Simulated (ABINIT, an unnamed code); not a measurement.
# Quasiparticle gap of BN (P6_3mc) in ABINIT, part 2 of 3

How does a plane-wave GW calculation on BN (P6_3mc) run from the first input to the gap?

ABINIT 10.8.3.22 (patched build); PBEsol and many-body steps on it, plane waves. Known limits of the many-body steps: not at the basis limit; coarse k mesh.

So far. Step 2 (Ground state): The gap is indirect, with the least direct gap 3.28 eV higher.

The database entry behind the starting cell has ideal inner coordinates that were not refined, so it need not match the best structure at ambient conditions.

### 3. Bands along the symmetry lines

Level of this step: DFT, PBEsol, plane waves, norm-conserving pseudopotentials (ABINIT).

The cheap functional maps the bands first; the places of the edges decide which points the dearer methods must see.

run.abi reads:

```
acell 3*1.0 Angstrom
rprim 
  2.536000000002 -0.000000000000 0.000000000000
  -1.268000000000 2.196240423999 0.000000000000
  0.000000000000 0.000000000000 4.199000000000
ntypat 2
znucl 5 7
natom 4
typat 1 1 2 2
xred 
  0.666666666667 0.333333333333 0.000000000000
  0.333333333333 0.666666666667 0.500000000000
  0.666666666667 0.333333333333 0.375000000000
  0.333333333333 0.666666666667 0.875000000000
pp_dirpath "pseudos"
pseudos "B.upf, N.upf"
ecut 36
iscf -2
irdden 1
kptopt 0
nkpt 75
kpt 
  0.00000000 0.00000000 0.00000000
  0.06250000 0.00000000 0.00000000
  0.12500000 0.00000000 0.00000000
  0.18750000 0.00000000 0.00000000
  0.25000000 0.00000000 0.00000000
  0.31250000 0.00000000 0.00000000
  0.37500000 0.00000000 0.00000000
  0.43750000 0.00000000 0.00000000
  0.50000000 0.00000000 0.00000000
  0.47916667 0.04166667 0.00000000
  0.45833333 0.08333333 0.00000000
  0.43750000 0.12500000 0.00000000
  0.41666666 0.16666666 0.00000000
  0.39583333 0.20833333 0.00000000
  0.37500000 0.25000000 0.00000000
  0.35416666 0.29166666 0.00000000
  0.33333333 0.33333333 0.00000000
  0.29166666 0.29166666 0.00000000
  0.25000000 0.25000000 0.00000000
  0.20833333 0.20833333 0.00000000
  0.16666666 0.16666666 0.00000000
  0.12500000 0.12500000 0.00000000
  0.08333333 0.08333333 0.00000000
  0.04166667 0.04166667 0.00000000
  0.00000000 0.00000000 0.00000000
  0.00000000 0.00000000 0.06250000
  0.00000000 0.00000000 0.12500000
  0.00000000 0.00000000 0.18750000
  0.00000000 0.00000000 0.25000000
  0.00000000 0.00000000 0.31250000
  0.00000000 0.00000000 0.37500000
  0.00000000 0.00000000 0.43750000
  0.00000000 0.00000000 0.50000000
  0.06250000 0.00000000 0.50000000
  0.12500000 0.00000000 0.50000000
  0.18750000 0.00000000 0.50000000
  0.25000000 0.00000000 0.50000000
  0.31250000 0.00000000 0.50000000
  0.37500000 0.00000000 0.50000000
  0.43750000 0.00000000 0.50000000
  0.50000000 0.00000000 0.50000000
  0.47916667 0.04166667 0.50000000
  0.45833333 0.08333333 0.50000000
  0.43750000 0.12500000 0.50000000
  0.41666666 0.16666666 0.50000000
  0.39583333 0.20833333 0.50000000
  0.37500000 0.25000000 0.50000000
  0.35416666 0.29166666 0.50000000
  0.33333333 0.33333333 0.50000000
  0.29166666 0.29166666 0.50000000
  0.25000000 0.25000000 0.50000000
  0.20833333 0.20833333 0.50000000
  0.16666666 0.16666666 0.50000000
  0.12500000 0.12500000 0.50000000
  0.08333333 0.08333333 0.50000000
  0.04166667 0.04166667 0.50000000
  0.00000000 0.00000000 0.50000000
  0.50000000 0.00000000 0.50000000
  0.50000000 0.00000000 0.43750000
  0.50000000 0.00000000 0.37500000
  0.50000000 0.00000000 0.31250000
  0.50000000 0.00000000 0.25000000
  0.50000000 0.00000000 0.18750000
  0.50000000 0.00000000 0.12500000
  0.50000000 0.00000000 0.06250000
  0.50000000 0.00000000 0.00000000
  0.33333333 0.33333333 0.50000000
  0.33333333 0.33333333 0.43750000
  0.33333333 0.33333333 0.37500000
  0.33333333 0.33333333 0.31250000
  0.33333333 0.33333333 0.25000000
  0.33333333 0.33333333 0.18750000
  0.33333333 0.33333333 0.12500000
  0.33333333 0.33333333 0.06250000
  0.33333333 0.33333333 0.00000000
istwfk *1
nband 15
nbdbuf 2
tolwfr 1e-08
nstep 40
prtwf 0
prtvol 0
indata_prefix "in"
outdata_prefix "out"
tmpdata_prefix "tmp"
```

Run with:

```bash
$ abinit run.abi > log
```

Numbers of over 12 decimals in the logs are rounded to 6 here.

The program printed:

```text
.Version 10.8.3.22 of ABINIT. v10.8.2 released Aug 2026.

 Symmetries : space group P6_3 m c (#186); Bravais hP (primitive hexag.)
[... echo of the input left out ...]
== DATASET  1 ==================================================================
-   mpi_nproc: 1, omp_nthreads: -1 (-1 if OMP is not activated)

--- !DatasetInfo
iteration_state: {dtset: 1, }
dimensions: {natom: 4, nkpt: 75, mband: 15, nsppol: 1, nspinor: 1, nspden: 1, mpw: 1677, }
cutoff_energies: {ecut:  36.0, pawecutdg:  -1.0, }
electrons: {nelect:   1.60000000E+01, charge:   0.00000000E+00, occopt:   1.00000000E+00, tsmear:   1.00000000E-02, }

 Real(R)+Recip(G) space primitive vectors, cartesian coordinates (Bohr,Bohr^-1):
 R(1)=  4.7923455  0.0000000  0.0000000  G(1)=  0.2086661  0.1204734  0.0000000
 R(2)= -2.3961727  4.1502929  0.0000000  G(2)=  0.0000000  0.2409468  0.0000000
 R(3)=  0.0000000  0.0000000  7.9349600  G(3)=  0.0000000  0.0000000  0.1260246
 Unit cell volume ucvol=  1.5782348E+02 bohr^3
 Angles (23,13,12)=  9.00000000E+01  9.00000000E+01  1.20000000E+02 degrees

 getcut: wavevector=  0.0000  0.0000  0.0000  ngfft=  27  27  45
         ecut(hartree)=     36.000   => boxcut(ratio)=   2.01065

--- Pseudopotential description ------------------------------------------------
- B Generated using ONCVPSP code by D. R. Hamann
-  5.00000   3.00000  180301                  znucl, zion, pspdat
12 -116133 1 -1 1534                          pspcod,pspxc,lmax,lloc,mmax
     nproj     2     2
  pspatm : epsatm=    3.20154509
         --- l  ekb(1:nproj) -->
             0    8.466603    1.247630
             1   -3.609180   -0.822621
 pspatm: atomic psp has been read  and splines computed

- N Generated using ONCVPSP code by D. R. Hamann
-  7.00000   5.00000  180301                  znucl, zion, pspdat
12 -116133 1 -1 1058                          pspcod,pspxc,lmax,lloc,mmax
     nproj     2     2
  pspatm : epsatm=    5.26508482
         --- l  ekb(1:nproj) -->
             0    7.464189    0.625868
[...]
pspatm: atomic psp has been read  and splines computed

--------------------------------------------------------------------------------

================================================================================
 prteigrs : about to open file out_EIG
 Non-SCF case, kpt    1 (  0.00000  0.00000  0.00000), residuals and eigenvalues=
  7.33E-09  2.02E-09  7.03E-09  2.44E-09  7.04E-09  3.08E-09  3.02E-09  4.31E-09
  5.14E-09  8.00E-09  2.36E-09  5.59E-09  8.42E-09  9.22E-09  7.32E-07
 -4.4125E-01 -2.8497E-01 -9.4657E-02  2.3440E-01  2.3440E-01  3.0390E-01
  3.1318E-01  3.1318E-01  6.2356E-01  6.2356E-01  6.2966E-01  6.6947E-01
[...]
Non-SCF case, kpt    2 (  0.06250  0.00000  0.00000), residuals and eigenvalues=
  2.48E-09  6.79E-09  7.99E-09  8.41E-09  4.77E-09  5.46E-09  3.51E-09  6.97E-09
[...]
Non-SCF case, kpt   74 (  0.33333  0.33333  0.06250), residuals and eigenvalues=
[...]
Non-SCF case, kpt   75 (  0.33333  0.33333  0.00000), residuals and eigenvalues=
[...]
-2.4143E-01 -2.4143E-01 -3.3614E-02  4.6253E-02  4.6253E-02  1.0858E-01
  1.1147E-01  1.1147E-01  4.9844E-01  8.1102E-01  8.1102E-01  8.2104E-01
[...]
--- !ResultsGS
iteration_state: {dtset: 1, }
comment   : Summary of ground state results
lattice_vectors:
- [  4.7923455,  -0.0000000,   0.0000000, ]
- [ -2.3961727,   4.1502929,   0.0000000, ]
- [  0.0000000,   0.0000000,   7.9349600, ]
lattice_lengths: [   4.79235,    4.79235,    7.93496, ]
lattice_angles: [ 90.000,  90.000, 120.000, ] # degrees, (23, 13, 12)
lattice_volume:   1.5782348E+02
convergence: {deltae:  0.000E+00, res2:  0.000E+00, residm:  9.999E-09, diffor:  0.000E+00, }
etotal    :  -2.67412940E+01
entropy   :   0.00000000E+00
fermie    :   3.13182380E-01
cartesian_stress_tensor: null
pressure_GPa: null
xred      :
- [  6.6667E-01,   3.3333E-01,  -1.9429E-16,  B]
- [  3.3333E-01,   6.6667E-01,   5.0000E-01,  B]
- [  6.6667E-01,   3.3333E-01,   3.7500E-01,  N]
- [  3.3333E-01,   6.6667E-01,   8.7500E-01,  N]
cartesian_forces: null
force_length_stats: {min: null, max: null, mean: null, }

 Integrated electronic density in atomic spheres:
 ------------------------------------------------
 Atom  Sphere_radius  Integrated_density
[...]
================================================================================

 ----iterations are completed or convergence reached----

 Mean square residual over all n,k,spin=   54.245E-10; max=  99.987E-10
 reduced coordinates (array xred) for    4 atoms
[...]
0.666666666667      0.333333333333      0.375000000000
       0.333333333333      0.666666666667      0.875000000000

 cartesian coordinates (angstrom) at end:
    1      1.268000     0.732080    -0.000000
    2      6.7e-13     1.464160     2.099500
    3      1.268000     0.732080     1.574625
    4      6.7e-13     1.464160     3.674125
 length scales=  1.889726125908  1.889726125908  1.889726125908 bohr
              =  1.000000000000  1.000000000000  1.000000000000 angstroms
 prteigrs : about to open file out_EIG
 Eigenvalues (hartree) for nkpt=  75  k points:
 kpt#   1, nband= 15, wtk=  1.00000, kpt=  0.0000  0.0000  0.0000 (reduced coord)
[...]
kpt#   2, nband= 15, wtk=  1.00000, kpt=  0.0625  0.0000  0.0000 (reduced coord)
[...]
kpt#   3, nband= 15, wtk=  1.00000, kpt=  0.1250  0.0000  0.0000 (reduced coord)
[...]
kpt#  74, nband= 15, wtk=  1.00000, kpt=  0.3333  0.3333  0.0625 (reduced coord)
  -0.24122   -0.24122   -0.03268    0.04166    0.04166    0.10631    0.11696    0.11696
   0.50248    0.79840    0.79840    0.81958    0.84816    0.84818    0.88362
 kpt#  75, nband= 15, wtk=  1.00000, kpt=  0.3333  0.3333  0.0000 (reduced coord)
  -0.24143   -0.24143   -0.03361    0.04625    0.04625    0.10858    0.11147    0.11147
   0.49844    0.81102    0.81102    0.82104    0.84786    0.84787    0.87490

== END DATASET(S) ==============================================================
================================================================================

 -outvars: echo values of variables after computation  --------
            nband          15
             nkpt          75
          spgroup         186
 [... the other variables as echoed above ...]

 Calculation completed.
```

Numbers from this step:

```
gap                        : 5.041 eV
k of the valence top       : 0, 0, 0
k of the conduction bottom : 0.3333, 0.3333, 0
least direct gap           : 8.317 eV
```

The gap is 5.041 eV, as in the run before at this level.

The electronic bands at the labelled points (eV, zero at the top of the highest filled band; v1 is the highest filled band, c1 the lowest empty one):

| point | v4 | v3 | v2 | v1 | c1 | c2 | c3 | c4 |
| --- | --- | --- | --- | --- | --- | --- | --- | --- |
| Γ | -2.14 | -0.25 | 0.00 | 0.00 | 8.45 | 8.45 | 8.61 | 9.70 |
| halfway | -3.87 | -3.79 | -1.62 | -1.17 | 7.31 | 9.39 | 10.20 | 11.09 |
| M | -6.99 | -5.06 | -4.50 | -2.15 | 6.70 | 7.91 | 10.70 | 11.57 |
| halfway | -6.64 | -6.55 | -4.68 | -3.66 | 6.27 | 9.38 | 11.79 | 13.23 |
| K | -7.26 | -5.57 | -5.49 | -5.49 | 5.04 | 13.55 | 13.55 | 13.82 |
| halfway | -5.77 | -3.66 | -2.23 | -1.97 | 8.38 | 8.96 | 10.36 | 11.65 |
| Γ | -2.14 | -0.25 | 0.00 | 0.00 | 8.45 | 8.45 | 8.61 | 9.70 |
| halfway | -1.88 | -1.88 | -0.38 | -0.38 | 8.88 | 8.88 | 9.26 | 9.67 |
| A | -1.19 | -1.19 | -1.19 | -1.19 | 9.60 | 9.60 | 10.01 | 10.01 |
| halfway | -4.15 | -4.15 | -2.71 | -2.71 | 7.92 | 7.92 | 11.35 | 11.35 |
| L | -3.83 | -3.83 | -3.61 | -3.61 | 6.55 | 6.55 | 10.08 | 10.08 |
| halfway | -5.84 | -5.84 | -3.23 | -3.23 | 7.97 | 7.97 | 11.00 | 11.00 |
| H | -7.91 | -7.91 | -3.07 | -3.07 | 9.37 | 9.37 | 10.11 | 10.11 |
| halfway | -4.39 | -4.39 | -3.52 | -3.52 | 8.86 | 8.86 | 10.82 | 10.82 |
| A | -1.19 | -1.19 | -1.19 | -1.19 | 9.60 | 9.60 | 10.01 | 10.01 |
| jump to L | -3.83 | -3.83 | -3.61 | -3.61 | 6.55 | 6.55 | 10.08 | 10.08 |
| halfway | -5.55 | -4.73 | -3.56 | -2.72 | 6.79 | 6.83 | 11.07 | 11.82 |
| M | -6.99 | -5.06 | -4.50 | -2.15 | 6.70 | 7.91 | 10.70 | 11.57 |
| jump to H | -7.91 | -7.91 | -3.07 | -3.07 | 9.37 | 9.37 | 10.11 | 10.11 |
| halfway | -8.31 | -6.41 | -4.10 | -4.10 | 6.64 | 10.97 | 10.97 | 13.04 |
| K | -7.26 | -5.57 | -5.49 | -5.49 | 5.04 | 13.55 | 13.55 | 13.82 |

### 4. Empty states on the mesh, 3×3×2 mesh, 23 bands

The sums over transitions need many empty states on a uniform mesh; this step solves for them.

run.abi reads:

```
acell 3*1.0 Angstrom
rprim 
  2.536000000002 -0.000000000000 0.000000000000
  -1.268000000000 2.196240423999 0.000000000000
  0.000000000000 0.000000000000 4.199000000000
ntypat 2
znucl 5 7
natom 4
typat 1 1 2 2
xred 
  0.666666666667 0.333333333333 0.000000000000
  0.333333333333 0.666666666667 0.500000000000
  0.666666666667 0.333333333333 0.375000000000
  0.333333333333 0.666666666667 0.875000000000
pp_dirpath "pseudos"
pseudos "B.upf, N.upf"
ecut 36
ngkpt 3 3 2
nshiftk 1
shiftk 0 0 0
kptopt 1
chksymbreak 0
iscf -2
irdden 1
istwfk *1
nband 23
nbdbuf 4
tolwfr 1e-09
nstep 60
prtvol 0
indata_prefix "in"
outdata_prefix "out"
tmpdata_prefix "tmp"
```

Run with:

```bash
$ abinit run.abi > log
```

The program printed:

```text
.Version 10.8.3.22 of ABINIT. v10.8.2 released Aug 2026.

 Symmetries : space group P6_3 m c (#186); Bravais hP (primitive hexag.)
[... echo of the input left out ...]
== DATASET  1 ==================================================================
-   mpi_nproc: 1, omp_nthreads: -1 (-1 if OMP is not activated)

--- !DatasetInfo
iteration_state: {dtset: 1, }
dimensions: {natom: 4, nkpt: 6, mband: 23, nsppol: 1, nspinor: 1, nspden: 1, mpw: 1677, }
cutoff_energies: {ecut:  36.0, pawecutdg:  -1.0, }
electrons: {nelect:   1.60000000E+01, charge:   0.00000000E+00, occopt:   1.00000000E+00, tsmear:   1.00000000E-02, }

 Real(R)+Recip(G) space primitive vectors, cartesian coordinates (Bohr,Bohr^-1):
 R(1)=  4.7923455  0.0000000  0.0000000  G(1)=  0.2086661  0.1204734  0.0000000
 R(2)= -2.3961727  4.1502929  0.0000000  G(2)=  0.0000000  0.2409468  0.0000000
 R(3)=  0.0000000  0.0000000  7.9349600  G(3)=  0.0000000  0.0000000  0.1260246
 Unit cell volume ucvol=  1.5782348E+02 bohr^3
 Angles (23,13,12)=  9.00000000E+01  9.00000000E+01  1.20000000E+02 degrees

 getcut: wavevector=  0.0000  0.0000  0.0000  ngfft=  27  27  45
         ecut(hartree)=     36.000   => boxcut(ratio)=   2.01065

--- Pseudopotential description ------------------------------------------------
- B Generated using ONCVPSP code by D. R. Hamann
-  5.00000   3.00000  180301                  znucl, zion, pspdat
12 -116133 1 -1 1534                          pspcod,pspxc,lmax,lloc,mmax
     nproj     2     2
  pspatm : epsatm=    3.20154509
         --- l  ekb(1:nproj) -->
             0    8.466603    1.247630
             1   -3.609180   -0.822621
 pspatm: atomic psp has been read  and splines computed

- N Generated using ONCVPSP code by D. R. Hamann
-  7.00000   5.00000  180301                  znucl, zion, pspdat
12 -116133 1 -1 1058                          pspcod,pspxc,lmax,lloc,mmax
     nproj     2     2
  pspatm : epsatm=    5.26508482
         --- l  ekb(1:nproj) -->
             0    7.464189    0.625868
[...]
pspatm: atomic psp has been read  and splines computed

--------------------------------------------------------------------------------

================================================================================
 prteigrs : about to open file out_EIG
 Non-SCF case, kpt    1 (  0.00000  0.00000  0.00000), residuals and eigenvalues=
  8.47E-11  9.03E-10  5.40E-10  2.56E-10  8.80E-10  3.73E-10  2.30E-10  5.62E-10
  9.11E-11  6.12E-10  1.13E-10  1.13E-10  3.73E-10  4.37E-10  7.53E-10  7.45E-10
  2.70E-10  2.11E-10  8.97E-10  8.38E-09  1.90E-07  7.72E-10  1.73E-06
 -4.4125E-01 -2.8497E-01 -9.4657E-02  2.3440E-01  2.3440E-01  3.0390E-01
  3.1318E-01  3.1318E-01  6.2356E-01  6.2356E-01  6.2966E-01  6.6947E-01
  7.1368E-01  7.5417E-01  7.5417E-01  9.0747E-01  1.1063E+00  1.1111E+00
  1.1111E+00  1.2026E+00  1.2610E+00  1.2846E+00  1.2846E+00
 prteigrs : prtvol=0 or 1, do not print more k-points.

--- !ResultsGS
iteration_state: {dtset: 1, }
comment   : Summary of ground state results
lattice_vectors:
- [  4.7923455,  -0.0000000,   0.0000000, ]
- [ -2.3961727,   4.1502929,   0.0000000, ]
- [  0.0000000,   0.0000000,   7.9349600, ]
lattice_lengths: [   4.79235,    4.79235,    7.93496, ]
lattice_angles: [ 90.000,  90.000, 120.000, ] # degrees, (23, 13, 12)
lattice_volume:   1.5782348E+02
convergence: {deltae:  0.000E+00, res2:  0.000E+00, residm:  9.028E-10, diffor:  0.000E+00, }
etotal    :  -2.67412940E+01
entropy   :   0.00000000E+00
fermie    :   3.13182380E-01
cartesian_stress_tensor: null
pressure_GPa: null
xred      :
- [  6.6667E-01,   3.3333E-01,  -1.9429E-16,  B]
- [  3.3333E-01,   6.6667E-01,   5.0000E-01,  B]
- [  6.6667E-01,   3.3333E-01,   3.7500E-01,  N]
- [  3.3333E-01,   6.6667E-01,   8.7500E-01,  N]
cartesian_forces: null
force_length_stats: {min: null, max: null, mean: null, }

 Integrated electronic density in atomic spheres:
 ------------------------------------------------
 Atom  Sphere_radius  Integrated_density
[...]
================================================================================

 ----iterations are completed or convergence reached----

 Mean square residual over all n,k,spin=   40.052E-11; max=  90.279E-11
 reduced coordinates (array xred) for    4 atoms
[...]
0.666666666667      0.333333333333      0.375000000000
       0.333333333333      0.666666666667      0.875000000000

 cartesian coordinates (angstrom) at end:
    1      1.268000     0.732080    -0.000000
    2      6.7e-13     1.464160     2.099500
    3      1.268000     0.732080     1.574625
    4      6.7e-13     1.464160     3.674125
 length scales=  1.889726125908  1.889726125908  1.889726125908 bohr
              =  1.000000000000  1.000000000000  1.000000000000 angstroms
 prteigrs : about to open file out_EIG
 Eigenvalues (hartree) for nkpt=   6  k points:
 kpt#   1, nband= 23, wtk=  0.05556, kpt=  0.0000  0.0000  0.0000 (reduced coord)
  -0.44125   -0.28497   -0.09466    0.23440    0.23440    0.30390    0.31318    0.31318
   0.62356    0.62356    0.62966    0.66947    0.71368    0.75417    0.75417    0.90747
   1.10630    1.11113    1.11113    1.20263    1.26105    1.28457    1.28457
 prteigrs : prtvol=0 or 1, do not print more k-points.

== END DATASET(S) ==============================================================
================================================================================

 -outvars: echo values of variables after computation  --------
            nband          23
             nkpt           6
          spgroup         186
 [... the other variables as echoed above ...]

 Calculation completed.
```

Numbers from this step:

```
gap                                                           : 5.041 eV
k of the valence top                                          : 0, 0, 0
k of the conduction bottom                                    : 0.3333, 0.3333, 0
least direct gap                                              : 8.446 eV
k points computed                                             : 6
lowest point of the top converged band, above the valence top : 20.93 eV
```

On this mesh the gap is 5.041 eV.

(Continued in part 3 of 3.)

[Paths, hosts, dates, memory and timing lines, banners, echoed tables and standing remarks are left out of the program output.]

[Logs are printed without paths, hosts, clocks, repeated set-up lines and the standing remarks that a program may print on its own settings, such as how far it seeks lower states.]

[Runs of the session that timed out or met a known fault of the program may be left out.]

[Hosts, paths, dates, database ids (printed as entryN), source tags and the programs' standing remarks are cut or masked in the printed files.]

[G0W0 gaps are taken among the corrected bands and points alone; a level outside them can change the order at an edge.]

[Where the unnamed code stands beside ABINIT at settings called matched, ABINIT's density can come from a denser mesh and the files from another edition; pairs whose starting gaps differed by over 0.03 eV were left out, so agreement reads better than it is.]
